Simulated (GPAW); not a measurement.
## SrLi2SnS4 (I-42m): changed settings of a GW run in GPAW

Aim: change inputs of a GW run on SrLi2SnS4 (I-42m) and see what moves.

Method: PBE and many-body steps on it, plane waves, in GPAW 26.7.0.

**1. Set-up**

Symmetry: I-42m, No. 121, tetragonal system. Conventional cell: a = 6.659 Å, b = 6.659 Å, c = 7.918 Å, α = 90.00°, β = 90.00°, γ = 90.00°. Nearest to Li lie 4 S at 2.47 Å. Sr has 8 S at 3.08 to 3.25 Å nearest. Nearest to Sn lie 4 S at 2.37 Å. Nearest to S lie 1 Sn at 2.37 Å and 2 Li at 2.47 Å and 2 Sr at 3.08 to 3.25 Å. Farther neighbours and most contacts between anions are not listed.

Coordinates:

```cif
data_structure
_symmetry_space_group_name_H-M 'I-42m'
_symmetry_Int_Tables_number 121
_cell_length_a 6.6590
_cell_length_b 6.6590
_cell_length_c 7.9180
_cell_angle_alpha 90.000
_cell_angle_beta 90.000
_cell_angle_gamma 90.000
_cell_volume 351.10
loop_
_atom_site_label
_atom_site_type_symbol
_atom_site_symmetry_multiplicity
_atom_site_Wyckoff_symbol
_atom_site_fract_x
_atom_site_fract_y
_atom_site_fract_z
_atom_site_occupancy
Li1 Li 4 d 0.50000 0.00000 0.25000 1
Sr1 Sr 2 b 0.00000 0.00000 0.50000 1
Sn1 Sn 2 a 0.00000 0.00000 0.00000 1
S1 S 8 i 0.20660 0.20660 0.82866 1
```

The cell and positions come from the Crystallography Open Database and are kept as given unless a step says otherwise.

**2. Base**

This step: GPAW 26.7.0; G0W0 on PBE, plane waves, PAW.

Now the one-shot GW correction: screening in the RPA, then the self-energy of the levels asked for.

run.py reads:

```python
import json
import numpy as np
from gpaw.mpi import world
from gpaw.response.g0w0 import G0W0

gw = G0W0('full.gpw',
    filename='gw',
    kpts=[0, 3],
    bands=(23, 27),
    ecut=30,
    nbands=65,
    integrate_gamma='WS',
    ppa=True)
gw.calculate()
res = {mode: {k: v for k, v in r.items() if k != 'sigma_eskwn'}
       for mode, r in gw.all_results.items()}

if world.rank == 0:
    with open('result.json', 'w') as f:
        json.dump(res, f, default=lambda x: x.tolist())
```

On the command line:

```bash
$ mpirun -n 4 gpaw python run.py
```

Numbers of over 12 decimals in the logs are rounded to 6 here.

What it wrote:

```text
Using integrator: PointIntegrator
FrequencyGridDescriptor(from 0.000+0.000j to 0.000+27.211j eV, 2 points)
Nonperiodic BCs:  [False False False]
Using integrator: PointIntegrator
FrequencyGridDescriptor(from 0.000+0.000j to 0.000+27.211j eV, 2 points)
Nonperiodic BCs:  [False False False]
  ___  _ _ _
 |   || | | |
 | | || | | |
 |__ ||_____|
 |___|

BZ k-points: Symmetries present (total): 8

  [... matrices ...]
8 k-points: 2 x 2 x 2 Monkhorst-Pack grid + [1/4,1/4,1/4]
4 k-points in the irreducible part of the Brillouin zone
       k-points in crystal coordinates                weights
   0:     0.00000000    0.00000000    0.00000000          1/8
   1:     0.50000000    0.00000000    0.50000000          4/8
   2:     0.50000000    0.50000000    0.00000000          2/8
   3:     0.50000000    0.50000000    0.50000000          1/8

Distributing spins, k-points and bands (1 x 2 x 4) over 4 processes
Number of blocks: 1

Quasi particle states:
k-points (IBZ indices): [0, 3]
Band range: (23, 27)
  [... matrices ...]
Computational parameters:
Plane wave cut-off: 30 eV
Number of bands: 65
Coulomb cutoff: None
Broadening: 0.1 eV

fxc modes: GW
Kernel: RPA
Using Godby-Needs plasmon-pole approximation:
  Fitting energy: i*E0, E0 = 1.000 Hartree
Summing all q:

Calculating screened Coulomb potential
No Coulomb truncation
FrequencyGridDescriptor(from 0.000+0.000j to 0.000+27.211j eV, 2 points)
Removing empty qpoint cache files...

Calculating chi0 body with:
    Ground state adapter containing:
    Number of spins: 1
    Number of kpoints: 8
    Number of irreducible kpoints: 4
    Number of completely occupied states: 25
    Number of partially occupied states: 25
    Occupied states memory: 16.355515 M / cpu

    Linear response parametrization:
    q_c: [0.0, 0.0, 0.0]
    Number of frequency points: 2
    Planewave cutoff: 30.0
    Number of bands: 65
    Number of planewaves: 63
    Broadening (eta): 1e-06
    comm.size: 4
    kncomm.size: 4
    blockcomm.size: 1

    Memory estimate of potentially large arrays:
        chi0_wGG: 0.121124 M / cpu
Integrating chi0 body.

Symmetries of q_c:
    Direct symmetries (Uq -> q): 8
    Indirect symmetries (TUq -> q): 8
In total 16 allowed symmetries.

  [... matrices ...]
4 groups of equivalent kpoints. 50.0% reduction.

Integral kind: response function
Integrating chi0 head and wings.

Symmetries of q_c:
    Direct symmetries (Uq -> q): 8
    Indirect symmetries (TUq -> q): 8
In total 16 allowed symmetries.

  [... matrices ...]
4 groups of equivalent kpoints. 50.0% reduction.

Integral kind: response function wings

Calculating chi0 body with:
    Ground state adapter containing:
    Number of spins: 1
    Number of kpoints: 8
    Number of irreducible kpoints: 4
    Number of completely occupied states: 25
    Number of partially occupied states: 25
    Occupied states memory: 16.355515 M / cpu

    Linear response parametrization:
[... the further q-points ...]

Results:
f:      Occupation numbers
eps:     KS-eigenvalues [eV]
vxc:     KS vxc [eV]
exx:     Exact exchange [eV]
sigma:   Self-energies [eV]
dsigma:  Self-energy derivatives
Z:       Renormalization factors
qp:      QP-energies [eV]

k-point 0 (0): (0.000, 0.000, 0.000)                GW
band       f     eps     vxc     exx   sigma  dsigma       Z      qp
                                                                   GW
  23   1.000   3.175 -15.254 -18.151   2.877  -0.254   0.798   3.159
  24   1.000   3.175 -15.254 -18.151   2.877  -0.254   0.798   3.159
  25   0.000   6.245 -13.781  -9.458  -2.525  -0.214   0.824   7.727
  26   0.000   7.500  -9.951  -5.768  -2.697  -0.199   0.834   8.739

k-point 1 (3): (0.500, 0.500, 0.500)                GW
band       f     eps     vxc     exx   sigma  dsigma       Z      qp
                                                                   GW
  23   1.000   3.075 -14.617 -17.722   2.992  -0.259   0.794   2.985
  24   1.000   3.555 -15.047 -18.074   2.994  -0.255   0.797   3.529
  25   0.000   6.237 -12.946  -8.577  -2.397  -0.207   0.829   7.871
  26   0.000   7.712 -11.349  -7.056  -2.666  -0.204   0.830   9.064
```

It took 11 s on 4 MPI ranks of Arm Neoverse V2, shared host; peak memory 1.8 GiB; 44 s of CPU time.

Numbers from this step:

```
G0W0 gap on the points computed              : 4.198 eV
least direct G0W0 gap on the computed points : 4.342 eV
Z at the valence top                         : 0.7968
Z at the conduction bottom                   : 0.8239
starting gap on the mesh                     : 2.682 eV
k of the valence top                         : 0.5, 0.5, 0.5
k of the conduction bottom                   : 0, 0, 0
```

The gap on the mesh goes from 2.68 eV to 4.20 eV, a correction of +1.52 eV.

**3. Fit frequency of the plasmon pole**

run.py: that of step 2 with these lines changed.

```diff
@@ -9,6 +9,7 @@
     bands=(23, 27),
-    ecut=30,
-    nbands=65,
+    ecut=40,
+    nbands=100,
     integrate_gamma='WS',
-    ppa=True)
+    ppa=True,
+    E0=50.0)
 gw.calculate()
```

On the command line:

```bash
$ mpirun -n 4 gpaw python run.py
```

What it wrote:

```text
Using integrator: PointIntegrator
FrequencyGridDescriptor(from 0.000+0.000j to 0.000+50.000j eV, 2 points)
Nonperiodic BCs:  [False False False]
Using integrator: PointIntegrator
FrequencyGridDescriptor(from 0.000+0.000j to 0.000+50.000j eV, 2 points)
Nonperiodic BCs:  [False False False]
  ___  _ _ _
 |   || | | |
 | | || | | |
 |__ ||_____|
 |___|

BZ k-points: Symmetries present (total): 8

  [... matrices ...]
8 k-points: 2 x 2 x 2 Monkhorst-Pack grid + [1/4,1/4,1/4]
4 k-points in the irreducible part of the Brillouin zone
       k-points in crystal coordinates                weights
   0:     0.00000000    0.00000000    0.00000000          1/8
   1:     0.50000000    0.00000000    0.50000000          4/8
   2:     0.50000000    0.50000000    0.00000000          2/8
   3:     0.50000000    0.50000000    0.50000000          1/8

Distributing spins, k-points and bands (1 x 2 x 4) over 4 processes
Number of blocks: 1

Quasi particle states:
k-points (IBZ indices): [0, 3]
Band range: (23, 27)
  [... matrices ...]
Computational parameters:
Plane wave cut-off: 40 eV
Number of bands: 100
Coulomb cutoff: None
Broadening: 0.1 eV

fxc modes: GW
Kernel: RPA
Using Godby-Needs plasmon-pole approximation:
  Fitting energy: i*E0, E0 = 1.837 Hartree
Summing all q:

Calculating screened Coulomb potential
No Coulomb truncation
FrequencyGridDescriptor(from 0.000+0.000j to 0.000+50.000j eV, 2 points)
Removing empty qpoint cache files...

Calculating chi0 body with:
    Ground state adapter containing:
    Number of spins: 1
    Number of kpoints: 8
    Number of irreducible kpoints: 4
    Number of completely occupied states: 25
    Number of partially occupied states: 25
    Occupied states memory: 16.355515 M / cpu

    Linear response parametrization:
    q_c: [0.0, 0.0, 0.0]
    Number of frequency points: 2
    Planewave cutoff: 40.0
    Number of bands: 100
    Number of planewaves: 105
    Broadening (eta): 1e-06
    comm.size: 4
    kncomm.size: 4
    blockcomm.size: 1

    Memory estimate of potentially large arrays:
        chi0_wGG: 0.336456 M / cpu
Integrating chi0 body.

Symmetries of q_c:
    Direct symmetries (Uq -> q): 8
    Indirect symmetries (TUq -> q): 8
In total 16 allowed symmetries.

  [... matrices ...]
4 groups of equivalent kpoints. 50.0% reduction.

Integral kind: response function
Integrating chi0 head and wings.

Symmetries of q_c:
    Direct symmetries (Uq -> q): 8
    Indirect symmetries (TUq -> q): 8
In total 16 allowed symmetries.

  [... matrices ...]
4 groups of equivalent kpoints. 50.0% reduction.

Integral kind: response function wings

Calculating chi0 body with:
    Ground state adapter containing:
    Number of spins: 1
    Number of kpoints: 8
    Number of irreducible kpoints: 4
    Number of completely occupied states: 25
    Number of partially occupied states: 25
    Occupied states memory: 16.355515 M / cpu

[... the further q-points ...]

Results:
f:      Occupation numbers
eps:     KS-eigenvalues [eV]
vxc:     KS vxc [eV]
exx:     Exact exchange [eV]
sigma:   Self-energies [eV]
dsigma:  Self-energy derivatives
Z:       Renormalization factors
qp:      QP-energies [eV]

k-point 0 (0): (0.000, 0.000, 0.000)                GW
band       f     eps     vxc     exx   sigma  dsigma       Z      qp
                                                                   GW
  23   1.000   3.175 -15.254 -18.151   2.585  -0.252   0.799   2.926
  24   1.000   3.175 -15.254 -18.151   2.584  -0.252   0.799   2.926
  25   0.000   6.245 -13.781  -9.458  -2.901  -0.215   0.823   7.415
[...]
k-point 1 (3): (0.500, 0.500, 0.500)                GW
band       f     eps     vxc     exx   sigma  dsigma       Z      qp
                                                                   GW
[...]
25   0.000   6.237 -12.946  -8.577  -2.775  -0.207   0.828   7.558
  26   0.000   7.712 -11.349  -7.056  -3.092  -0.206   0.829   8.708
```

Wall time 16 s (4 MPI ranks); peak memory 1.8 GiB; 65 s of CPU time.

This step gave:

```
G0W0 gap on the points computed              : 4.126 eV
least direct G0W0 gap on the computed points : 4.269 eV
Z at the valence top                         : 0.7977
Z at the conduction bottom                   : 0.8229
starting gap on the mesh                     : 2.682 eV
k of the valence top                         : 0.5, 0.5, 0.5
k of the conduction bottom                   : 0, 0, 0
```

Against G0W0 in GPAW (2×2×2 mesh, 65 bands, screening to 30 eV, Godby-Needs plasmon pole), the gap moves by −0.072 eV.

**4. Bands and relbands given together**

run.py: that of step 3 with these lines changed.

```diff
@@ -10,6 +10,6 @@
     ecut=40,
-    nbands=100,
     integrate_gamma='WS',
     ppa=True,
-    E0=50.0)
+    ecut_extrapolation=False,
+    relbands=(-1, 1))
 gw.calculate()
```

On the command line:

```bash
$ mpirun -n 4 gpaw python run.py
```

What it wrote:

```text
Using integrator: PointIntegrator
FrequencyGridDescriptor(from 0.000+0.000j to 0.000+27.211j eV, 2 points)
Nonperiodic BCs:  [False False False]
Using integrator: PointIntegrator
FrequencyGridDescriptor(from 0.000+0.000j to 0.000+27.211j eV, 2 points)
Nonperiodic BCs:  [False False False]

--- the script ended with ---
ValueError: Use bands or relbands!
```

Elapsed: 12 s, on 4 MPI ranks; peak memory 0.66 GiB.

The run stopped with an error after 12 s.

The program's words: ValueError: Use bands or relbands!

The fault put into this input: bands and relbands given together.

**5. Side by side**

Times are wall times on 4 MPI ranks of Arm Neoverse V2, shared host, good to a factor of about two.

```
                              run   mesh  bands  screening cutoff (eV)  DFT gap (eV)  gap on the mesh (eV)  direct (eV)  time
                             base  2×2×2     65                     30         2.682                 4.198        4.342  11 s
fit frequency of the plasmon pole  2×2×2    100                     40         2.682                 4.126        4.269  16 s
```

**6. Outcome**

```yaml
base: 4.198 eV
fit_frequency_of_the_plasmon_pole: 4.126 eV
known_limits: not at the basis limit; no spin-orbit coupling; coarse k mesh
```

In words: Fit frequency of the plasmon pole: −0.072 eV against base (keys changed: ecut_chi, nbands and E0; the shift is their joint effect). Bands and cutoff are finite, so the gap is not at the basis limit. The miss can reach some tenths of an eV and take either sign; the mesh is an error of its own. These stock PAW sets were not made for GW. In the G0W0 runs levels were corrected at 2 k points alone, so a gap called «on the mesh» is the least over those, and an edge elsewhere would be missed. The 2×2×2 mesh is coarse for this cell, which bears on the long-range parts of exchange and screening. The many-body steps are scalar-relativistic: spin-orbit coupling is not in them.

[Paths, hosts, dates, memory and timing lines, banners, echoed tables and standing remarks are left out of the program output.]

[Logs are printed without paths, hosts, clocks, repeated set-up lines and the standing remarks that a program may print on its own settings, such as how far it seeks lower states.]

[Runs of the session that timed out or met a known fault of the program may be left out.]

[Hosts, paths, dates, database ids (printed as entryN), source tags and the programs' standing remarks are cut or masked in the printed files.]
